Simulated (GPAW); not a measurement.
**Core-hole calculation of the C K edge in Mn3ZnC (Pm-3m)**

Aim: the near-edge shape at the C K edge of Mn3ZnC (Pm-3m), and what the core hole does to it.

Method: X-ray absorption from dipole matrix elements to empty bands, plane-wave PAW LDA, in GPAW 26.7.0.

## 1. Set-up

Symmetry: Pm-3m, No. 221, cubic system. The conventional cell has a = 3.876 Å, b = 3.876 Å, c = 3.876 Å, α = 90.00°, β = 90.00°, γ = 90.00°. Zn has 12 Mn at 2.74 Å nearest. Mn has 2 C at 1.94 Å and 4 Zn at 2.74 Å and 8 Mn at 2.74 Å nearest. Nearest to C lie 6 Mn at 1.94 Å. Farther neighbours are not listed.

Structure file:

```xyz
5
Lattice="3.8755 0.0000 0.0000 0.0000 3.8755 0.0000 0.0000 0.0000 3.8755" Properties=species:S:1:pos:R:3 pbc="T T T"
Zn    0.0000    0.0000    0.0000
Mn    1.9378    0.0000    1.9378
Mn    1.9378    1.9378    0.0000
Mn    0.0000    1.9378    1.9378
C     1.9378    1.9378    1.9378
```

## 2. Ground state of the crystal

A plain self-consistent run shows whether there is a gap and which moments survive; both decide the set-up of the core-hole run.

Contents of scf.py:

```python
import numpy as np
from ase import Atoms
from ase.parallel import parprint, paropen
from gpaw import GPAW, PW, FermiDirac, Mixer, MixerDif, setup_paths
from gpaw.test import gen
setup_paths.insert(0, '.')
gen('C', name='nch1s', xcname='LDA', corehole=(1, 0, 0), write_xml=True)
from gpaw.mpi import world
world.barrier()

atoms = Atoms('ZnMn3C',
    cell=[[3.875537, 0, 0],
     [0, 3.875537, 0],
     [0, 0, 3.875537]],
    scaled_positions=[[0, 0, 0],
     [0.5, 0, 0.5],
     [0.5, 0.5, 0],
     [0, 0.5, 0.5],
     [0.5, 0.5, 0.5]],
    magmoms=[0.0, 4.0, 4.0, 4.0, 0.0],
    pbc=True)
atoms.calc = calc = GPAW(legacy_gpaw=True, mode=PW(430, force_complex_dtype=True), xc='LDA', setups={4: 'nch1s'},
    kpts={'size': (7, 7, 7), 'gamma': True}, occupations=FermiDirac(0.05),
    charge=0, mixer=MixerDif(0.05, 8, 50), maxiter=150,
    convergence={'density': 0.0001, 'eigenstates': 1e-6}, txt='scf.txt')
energy = atoms.get_potential_energy() + calc.get_reference_energy()
ef = calc.get_fermi_level()
out = dict(energy=energy, fermi=ef, forces=atoms.get_forces().tolist(), magmoms=atoms.get_magnetic_moments().tolist())
parprint(f'all-electron energy {energy:.4f} eV, Fermi level {ef:.4f} eV')
ev = np.array([[calc.get_eigenvalues(k, s) for k in range(len(calc.get_ibz_k_points()))] for s in range(calc.get_number_of_spins())])
out['homo'], out['lumo'], out['counts'] = ev[ev < ef].max(), ev[ev > ef].min(), sorted(set((ev < ef).sum((0, 2)).tolist()))
out['filled'] = (ev[:, 0] < ef).sum(1).tolist()
import json
with paropen('out.json', 'w') as f:
    json.dump(out, f)
```

Command:

```console
> OMP_NUM_THREADS=1 mpirun -n 2 gpaw python scf.py
```

Numbers of over 12 decimals in the logs are rounded to 6 here.

The program printed:

```text
Input parameters:
  convergence: {density: 0.0001,
                eigenstates: 1e-06}
  kpts: {gamma: True,
         size: (7, 7, 7)}
  maxiter: 150
  mixer: {backend: pulay,
          beta: 0.05,
          method: difference,
          nmaxold: 8,
          weight: 50}
  mode: {ecut: 430.0,
         force_complex_dtype: True,
         name: pw}
  occupations: {fixmagmom: False,
                name: fermi-dirac,
                width: 0.05}
  setups: {4: nch1s}

Initialize ...

[... PAW data sets ...]

Reference energy: -144173.120173  # eV

Spin-polarized calculation.
Initial magnetic moment: 12.000000

[... convergence settings ...]
Symmetries present (total): 48
  [... symmetry matrices ...]

343 k-points: 7 x 7 x 7 Monkhorst-Pack grid
20 k-points in the irreducible part of the Brillouin zone
       k-points in crystal coordinates                weights
   0:     0.00000000    0.00000000    0.00000000          1/343
   1:     0.14285714    0.00000000    0.00000000          6/343
   2:     0.14285714    0.14285714    0.00000000         12/343
   3:     0.14285714    0.14285714    0.14285714          8/343
   4:     0.28571429    0.00000000    0.00000000          6/343
   5:     0.28571429    0.14285714    0.00000000         24/343
   6:     0.28571429    0.14285714    0.14285714         24/343
   7:     0.28571429    0.28571429    0.00000000         12/343
   8:     0.28571429    0.28571429    0.14285714         24/343
   9:     0.28571429    0.28571429    0.28571429          8/343
          ...
  19:     0.42857143    0.42857143    0.42857143          8/343

Wave functions: Plane wave expansion
  Cutoff energy: 430.000 eV
  Number of coefficients (min, max): 1151, 1189
  Pulay-stress correction: 0.000000 eV/Ang^3 (de/decut=0.000000)
  Using FFTW library
  Wavefunction extrapolation:
    Improved wavefunction reuse through dual PAW basis

Occupation numbers: Fermi-Dirac:
  width: 0.0500  # eV

Eigensolver
   Davidson(niter=2)

Densities:
  Coarse grid: 20*20*20 grid
  Fine grid: 40*40*40 grid
  Total Charge: 0.000000

Density mixing:
  Method: difference
  Backend: pulay
  Linear mixing parameter: 0.05
  old densities: 8
  Width of damping distribution: 1.1
  Damping of long wavelength oscillations: 50

[... Hamiltonian set-up ...]
Number of atoms: 5
Number of atomic orbitals: 52
Number of bands in calculation: 48
Number of valence electrons: 61
Bands to converge: occupied

... initialized

Initializing position-dependent things.

Density initialized from atomic densities
Creating initial wave functions:
  48 bands from LCAO basis set

Positions:
   0 Zn     0.000000    0.000000    0.000000    ( 0.0000,  0.0000,  0.0000)
   1 Mn     1.937769    0.000000    1.937769    ( 0.0000,  0.0000,  4.0000)
   2 Mn     1.937769    1.937769    0.000000    ( 0.0000,  0.0000,  4.0000)
   3 Mn     0.000000    1.937769    1.937769    ( 0.0000,  0.0000,  4.0000)
   4 C      1.937769    1.937769    1.937769    ( 0.0000,  0.0000,  0.0000)

Unit cell:
           periodic     x           y           z      points  spacing
  1. axis:    yes    3.875537    0.000000    0.000000    20     0.1938
  2. axis:    yes    0.000000    3.875537    0.000000    20     0.1938
  3. axis:    yes    0.000000    0.000000    3.875537    20     0.1938

  Lengths:   3.875537   3.875537   3.875537
  Angles:   90.000000  90.000000  90.000000

Effective grid spacing dv^(1/3) = 0.1938

iter:   1   -45.925613                   +12.0161
iter:   2   -45.651375   -0.78  -1.39    +9.9172
iter:   3   -44.361078   -1.22  -1.48    +7.2026
iter:   4   -44.212811   -1.85  -1.76    +6.9918
iter:   5   -44.202994   -2.95  -1.87    +6.7565
iter:   6   -44.246424   -2.97  -2.10    +6.5803
iter:   7   -44.214042   -3.40  -2.56    +6.5488
iter:   8   -44.211270   -3.94  -2.67    +6.4928
iter:   9   -44.212815c  -3.63  -2.76    +6.4589
iter:  10   -44.214131c  -4.59  -3.20    +6.4252
iter:  11   -44.210078c  -4.22  -3.20    +6.3738
iter:  12   -44.210129c  -5.73  -3.61    +6.3589
iter:  13   -44.211883c  -4.72  -3.42    +6.3760
iter:  14   -44.212022c  -5.16  -3.50    +6.3331
iter:  15   -44.210174c  -4.45  -3.12    +6.4141
iter:  16   -44.210324c  -5.43  -3.95    +6.4509
iter:  17   -44.209824c  -5.21  -4.06c   +6.3765
iter:  18   -44.209767c  -5.72  -3.80    +6.3688
iter:  19   -44.209557c  -5.56  -4.00c   +6.3647
iter:  20   -44.209597c  -6.88c -3.88    +6.3678
iter:  21   -44.209641c  -7.16c -4.20c   +6.3721

Converged after 21 iterations.

Dipole moment: (-0.000000, -0.000000, -0.000000) |e|*Ang

Total magnetic moment: (0.000000, 0.000000, 6.372096)
Local magnetic moments:
   0 Zn ( 0.000000,  0.000000, -0.059862)
   1 Mn ( 0.000000,  0.000000,  2.103775)
   2 Mn ( 0.000000,  0.000000,  2.103775)
   3 Mn ( 0.000000,  0.000000,  2.103775)
   4 C  ( 0.000000,  0.000000, -0.084165)

Energy contributions relative to reference atoms: (reference = -144173.120173)

Kinetic:         +2.055323
Potential:       -1.251774
External:        +0.000000
XC:             -45.450345
Entropy (-ST):   -0.041887
Local:           +0.458099
SIC:             +0.000000
--------------------------
Free energy:    -44.230585
Extrapolated:   -44.209641

Spin contamination: 0.258240 electrons
Showing only first 2 kpts
                      Up                     Down
 Kpt  Band  Eigenvalues  Occupancy  Eigenvalues  Occupancy
  0    28      7.18833    1.00000      9.16794    0.00000
  0    29      7.18833    1.00000      9.31690    0.00000
  0    30      7.27306    1.00000      9.31690    0.00000
  0    31      7.27306    1.00000      9.31690    0.00000

  1    28      7.18156    1.00000      9.16777    0.00000
  1    29      7.18156    1.00000      9.21731    0.00000
  1    30      7.27220    1.00000      9.21731    0.00000
  1    31      7.36858    1.00000      9.26280    0.00000

Fermi level: 8.19666

No gap
No difference between direct/indirect transitions

Forces in eV/Ang:
  0 Zn    0.00000    0.00000    0.00000
  1 Mn    0.00000    0.00000    0.00000
  2 Mn    0.00000    0.00000    0.00000
  3 Mn    0.00000    0.00000    0.00000
  4 C    -0.00000    0.00000    0.00000
Scalar-relativistic atomic LDA calculation for C (Carbon, Z=6)
Core hole in 1s state (1s occupation: 2.0)
300 radial gridpoints.
|------------------------------------------------|
|------------------------------------------------|
[... the atom generator's iteration count ...]

Energy contributions:
-------------------------
Kinetic:      +37.233774
XC:            -4.729621
Potential:    -69.944456
-------------------------
Total:        -37.440303

state      eigenvalue         ekin         rmax
-----------------------------------------------
1s^2.0 :    -9.951671    15.733548        0.175
2s^2.0 :    -0.501207     1.649369        1.216
2p^2.0 :    -0.198967     1.233970        1.191
-----------------------------------------------
(units: Bohr and Hartree)

Generating PAW setup
Kinetic energy of the core from tauc = 31.481335
Cutoffs:
rc(s)=1.200
rc(p)=1.200
rc(d)=1.200
rc(vbar)=1.080
rc(comp)=1.200
rc(nct)=1.200

Kinetic energy of the core states: 31.467096
Charge: 0.0
Core electrons: 2.0
Valence electrons: 4.0
Pseudo-core charge: 0.032813
Shape function alpha=6.944
Pseudo-electron charge 4.032078
state    eigenvalue         norm
--------------------------------
2s(2) :    -0.501207     1.045313
*s    :     0.498793
2p(2) :    -0.198967     0.954320
*p    :     0.801033
*d    :     0.000000
--------------------------------

Diagonalizing with gridspacing h=0.050

state   all-electron     PAW
-------------------------------
2s:      -0.501207    -0.501829
2p:      -0.198967    -0.199729
*d:                    0.045938
*f:                    0.074849
-------------------------------
all-electron energy -144217.3298 eV, Fermi level 8.1967 eV
```

It took 28 s on 2 MPI ranks of Arm Neoverse V2, shared host; peak memory 0.28 GiB.

The mesh shows no gap, so the system is treated as a metal and the core electron is put at the Fermi level (neutral cell).

Site moments (μB): -0.06, 2.10, 2.10, 2.10, -0.08.

## 3. Spectrum without a core hole, C atom 5

This cheap baseline ignores the attraction of the hole: it shows the absorber's empty states as they are in the ground state. The data set with a hole of occupation 0 only carries the core orbital.

The absorber has 6 Mn at 1.94 Å (octahedral, site symmetry m-3m).

Contents of xas.py:

```python
import numpy as np
from ase import Atoms
from ase.parallel import parprint, paropen
from gpaw import GPAW, PW, FermiDirac, Mixer, MixerDif, setup_paths
from gpaw.test import gen
setup_paths.insert(0, '.')
gen('C', name='nch1s', xcname='LDA', corehole=(1, 0, 0), write_xml=True)
from gpaw.mpi import world
world.barrier()

atoms = Atoms('ZnMn3C',
    cell=[[3.875537, 0, 0],
     [0, 3.875537, 0],
     [0, 0, 3.875537]],
    scaled_positions=[[0, 0, 0],
     [0.5, 0, 0.5],
     [0.5, 0.5, 0],
     [0, 0.5, 0.5],
     [0.5, 0.5, 0.5]],
    magmoms=[0.0, 4.0, 4.0, 4.0, 0.0],
    pbc=True)
atoms.calc = calc = GPAW(legacy_gpaw=True, mode=PW(430, force_complex_dtype=True), xc='LDA', setups={4: 'nch1s'},
    kpts={'size': (9, 9, 9), 'gamma': True}, occupations=FermiDirac(0.1),
    charge=0, mixer=MixerDif(0.05, 8, 50), maxiter=150,
    convergence={'density': 0.0001, 'eigenstates': 1e-6}, txt='scf.txt')
energy = atoms.get_potential_energy() + calc.get_reference_energy()
ef = calc.get_fermi_level()
out = dict(energy=energy, fermi=ef, forces=atoms.get_forces().tolist(), magmoms=atoms.get_magnetic_moments().tolist())
parprint(f'all-electron energy {energy:.4f} eV, Fermi level {ef:.4f} eV')
ev = np.array([[calc.get_eigenvalues(k, s) for k in range(len(calc.get_ibz_k_points()))] for s in range(calc.get_number_of_spins())])
out['homo'], out['lumo'], out['counts'] = ev[ev < ef].max(), ev[ev > ef].min(), sorted(set((ev < ef).sum((0, 2)).tolist()))
out['filled'] = (ev[:, 0] < ef).sum(1).tolist()

from ase.units import Ha
from gpaw.xas import dipole_matrix_elements
nb = int(calc.get_number_of_electrons() / 2) + 53
top = nb
nscf = calc.fixed_density(kpts={'size': (8, 8, 8), 'gamma': True},
    convergence={'eigenstates': 1.0}, txt='nscf.txt')
nscf.diagonalize_full_hamiltonian(nbands=nb)
cell = atoms.cell.array
ops = [cell.T @ U.T @ np.linalg.inv(cell.T) for U in nscf.wfs.kd.symmetry.op_scc]
E = np.arange(-25, 34, 0.1)
fwhm = np.interp(E, [4, 25], [0.9, 3.5])
Y, X, zero, highest = 0, 0, 1e9, 1e9
for spin in range(nscf.get_number_of_spins()):
    wfs = nscf.wfs
    A = dipole_matrix_elements(wfs.setups[4])
    eps = np.zeros((wfs.kd.nibzkpts, nb))
    d = np.zeros((3, A.shape[1], wfs.kd.nibzkpts, nb), complex)
    for kpt in wfs.kpt_u:
        if kpt.s == spin and 4 in kpt.P_ani:
            eps[kpt.k] = kpt.eps_n * Ha
            d[:, :, kpt.k] = (kpt.weight * wfs.nspins / 2) ** 0.5 * np.inner(A, kpt.P_ani[4])
    world.sum(eps)
    world.sum(d)
    T = np.einsum('amkn,bmkn->abkn', d, d.conj()).real
    T = sum(np.einsum('ai,ijkn,bj->abkn', R, T, R) for R in ops) / len(ops)
    empty = eps > ef
    zero, highest = min(zero, eps[empty].min()), min(highest, eps[:, top - 1].min())
    lines = [(eps, T, empty)] if spin == 0 else lines + [(eps, T, empty)]
for eps, T, empty in lines:
    f = np.einsum('aakn->akn', T).reshape(3, -1)
    x = eps.ravel() - zero
    w = np.interp(x, E, fwhm) / 2.35482
    g = np.exp(-0.5 * ((E[:, None] - x) / w) ** 2) / (w * (2 * np.pi) ** 0.5)
    Y = Y + (f * empty.ravel()) @ g.T
    X = X + (f * ~empty.ravel()) @ g.T
out.update(E=E.round(2).tolist(), xas=Y.tolist(), xes=X.tolist(), zero=zero, valid=highest - zero, nk=len(eps), nb=nb)
for i in range(0, len(E), 10):
    parprint(f'{E[i]:7.2f}', *(f'{v:10.3e}' for v in Y[:, i]))
import json
with paropen('out.json', 'w') as f:
    json.dump(out, f)
```

Command:

```console
> OMP_NUM_THREADS=1 mpirun -n 2 gpaw python xas.py
```

The program printed:

```text
Input parameters:
  convergence: {density: 0.0001,
                eigenstates: 1e-06}
  kpts: {gamma: True,
         size: (9, 9, 9)}
  maxiter: 150
  mixer: {backend: pulay,
          beta: 0.05,
          method: difference,
          nmaxold: 8,
          weight: 50}
  mode: {ecut: 430.0,
         force_complex_dtype: True,
         name: pw}
  occupations: {fixmagmom: False,
                name: fermi-dirac,
[...]
2s:      -0.501207    -0.501829
2p:      -0.198967    -0.199729
*d:                    0.045938
*f:                    0.074849
-------------------------------
all-electron energy -144217.3325 eV, Fermi level 8.1481 eV
 -25.00 1.639e-251 1.639e-251 1.639e-251
 -24.00 9.356e-242 9.356e-242 9.356e-242
 -23.00 3.402e-232 3.402e-232 3.402e-232
 -22.00 7.880e-223 7.880e-223 7.880e-223
[...]
32.00  3.353e-04  3.353e-04  3.353e-04
  33.00  3.171e-04  3.171e-04  3.171e-04
[key lines of the parts left out:]
Converged after 21 iterations.
Dipole moment: (0.000000, -0.000000, -0.000000) |e|*Ang
Free energy:    -44.294040
Fermi level: 8.14812
```

It took 2.8 min on 2 MPI ranks; peak memory 0.52 GiB; 5.6 min of CPU time.

The C K spectrum, C atom 5, no core hole (energy from the lowest empty level; intensity scaled to a mean of 1 over the first 20 eV):

```csv
E (eV),intensity
-2.0,0.00
-1.5,0.00
-1.0,0.00
-0.5,0.05
0.0,0.25
0.5,0.57
1.0,0.84
1.5,0.83
2.0,1.07
2.5,1.43
3.0,1.40
3.5,1.21
4.0,1.28
4.5,1.53
5.0,1.70
5.5,1.57
6.0,1.23
6.5,0.96
7.0,0.75
7.5,0.70
8.0,0.80
8.5,1.03
9.0,1.30
9.5,1.44
10.0,1.35
10.5,1.09
11.0,0.81
11.5,0.58
12.0,0.46
12.5,0.43
13.0,0.46
13.5,0.50
14.0,0.56
14.5,0.66
15.0,0.82
15.5,1.01
16.0,1.21
16.5,1.37
17.0,1.43
17.5,1.38
18.0,1.22
18.5,1.01
19.0,0.80
19.5,0.65
20.0,0.56
20.5,0.52
21.0,0.52
21.5,0.53
22.0,0.56
22.5,0.59
23.0,0.61
23.5,0.62
24.0,0.62
24.5,0.61
25.0,0.58
25.5,0.55
26.0,0.52
26.5,0.50
27.0,0.49
27.5,0.51
28.0,0.55
28.5,0.60
29.0,0.64
29.5,0.67
30.0,0.67
30.5,0.65
31.0,0.62
31.5,0.59
32.0,0.56
```

Main maxima below 24 eV (height): 2.7 eV (1.45), 5.1 eV (1.71), 9.6 eV (1.44), 17.0 eV (1.43) and 23.7 eV (0.62). A K edge sees empty p states; the first features are C p mixed into the empty d states of the Mn neighbours, and the broad ones above probably into the cations' higher empty bands.

The same matrix elements for filled bands give the C K emission of C atom 5 (ground-state approximation; energy from the lowest empty level, largest value 1):

```csv
E (eV),emission
-24.00,0.00
-23.25,0.00
-22.50,0.00
-21.75,0.00
-21.00,0.00
-20.25,0.00
-19.50,0.00
-18.75,0.00
-18.00,0.00
-17.25,0.00
-16.50,0.00
-15.75,0.00
-15.00,0.00
-14.25,0.00
-13.50,0.00
-12.75,0.00
-12.00,0.01
-11.25,0.01
-10.50,0.00
-9.75,0.00
-9.00,0.00
-8.25,0.00
-7.50,0.10
-6.75,0.36
-6.00,0.66
-5.25,0.73
-4.50,0.97
-3.75,0.82
-3.00,0.34
-2.25,0.14
-1.50,0.14
-0.75,0.08
0.00,0.02
0.75,0.00
1.50,0.00
2.25,0.00
3.00,0.00
```

Emission maxima: -4.2 eV (1.00).

## 4. Supercell without a hole, the energy reference

The photon energy needs a difference of total energies, so the cell and mesh of the coming hole run are first run without a hole.

Edit scf.py of step 2 so:

```diff
@@ -10,15 +10,20 @@
 
-atoms = Atoms('ZnMn3C',
-    cell=[[3.875537, 0, 0],
-     [0, 3.875537, 0],
-     [0, 0, 3.875537]],
+atoms = Atoms('Zn2Mn6C2',
+    cell=[[3.875537, 0, 3.875537],
+     [0, 3.875537, 3.875537],
+     [0, -3.875537, 3.875537]],
     scaled_positions=[[0, 0, 0],
+     [0, 0.5, 0.5],
+     [0.5, 0, 0],
+     [0.5, 0.5, 0.5],
      [0.5, 0, 0.5],
      [0.5, 0.5, 0],
-     [0, 0.5, 0.5],
-     [0.5, 0.5, 0.5]],
-    magmoms=[0.0, 4.0, 4.0, 4.0, 0.0],
+     [0, 0.5, 0],
+     [0, 0, 0.5],
+     [0.5, 0.25, 0.75],
+     [0.5, 0.75, 0.25]],
+    magmoms=[0.0, 0.0, 4.0, 4.0, 4.0, 4.0, 4.0, 4.0, 0.0, 0.0],
     pbc=True)
-atoms.calc = calc = GPAW(legacy_gpaw=True, mode=PW(430, force_complex_dtype=True), xc='LDA', setups={4: 'nch1s'},
-    kpts={'size': (7, 7, 7), 'gamma': True}, occupations=FermiDirac(0.05),
+atoms.calc = calc = GPAW(legacy_gpaw=True, mode=PW(430, force_complex_dtype=True), xc='LDA', setups={8: 'nch1s'},
+    kpts={'size': (6, 6, 6), 'gamma': True}, occupations=FermiDirac(0.1),
     charge=0, mixer=MixerDif(0.05, 8, 50), maxiter=150,
```

Command:

```console
> OMP_NUM_THREADS=1 mpirun -n 2 gpaw python scf.py
```

The program printed:

```text
Input parameters:
  convergence: {density: 0.0001,
                eigenstates: 1e-06}
  kpts: {gamma: True,
         size: (6, 6, 6)}
  maxiter: 150
  mixer: {backend: pulay,
          beta: 0.05,
          method: difference,
          nmaxold: 8,
          weight: 50}
  mode: {ecut: 430.0,
         force_complex_dtype: True,
         name: pw}
  occupations: {fixmagmom: False,
                name: fermi-dirac,
[...]
2s(2) :    -0.501207     1.045313
*s    :     0.498793
2p(2) :    -0.198967     0.954320
*p    :     0.801033
*d    :     0.000000
--------------------------------

Diagonalizing with gridspacing h=0.050

state   all-electron     PAW
-------------------------------
2s:      -0.501207    -0.501829
2p:      -0.198967    -0.199729
*d:                    0.045938
*f:                    0.074849
-------------------------------
all-electron energy -288434.6611 eV, Fermi level 8.1383 eV
[key lines of the parts left out:]
Converged after 30 iterations.
Dipole moment: (-0.000000, 0.000000, 0.000000) |e|*Ang
Free energy:    -88.586836
Fermi level: 8.13834
```

Elapsed: 3.6 min, on 2 MPI ranks; peak memory 0.48 GiB.

Reference energy: -288434.661 eV with the cores included.

(Continued in part 2 of 2.)

[Banner, clock and machine lines of the logs are left out without a mark of their own.]

[Logs are printed without paths, hosts, clocks, repeated set-up lines and the standing remarks that a program may print on its own settings, such as how far it seeks lower states.]

[Hosts, paths, dates, database ids (printed as entryN), source tags and the programs' standing remarks are cut or masked in the printed files.]

[Lists of maxima count a maximum above −3 eV only where it reaches 4 % of the highest in the window and stands out from its surroundings by 2 % of it (1.5 % where it reaches 55 %); shoulders and weaker maxima are passed over, and of the rest the first, up to two pre-edge ones and the few strongest are named.]
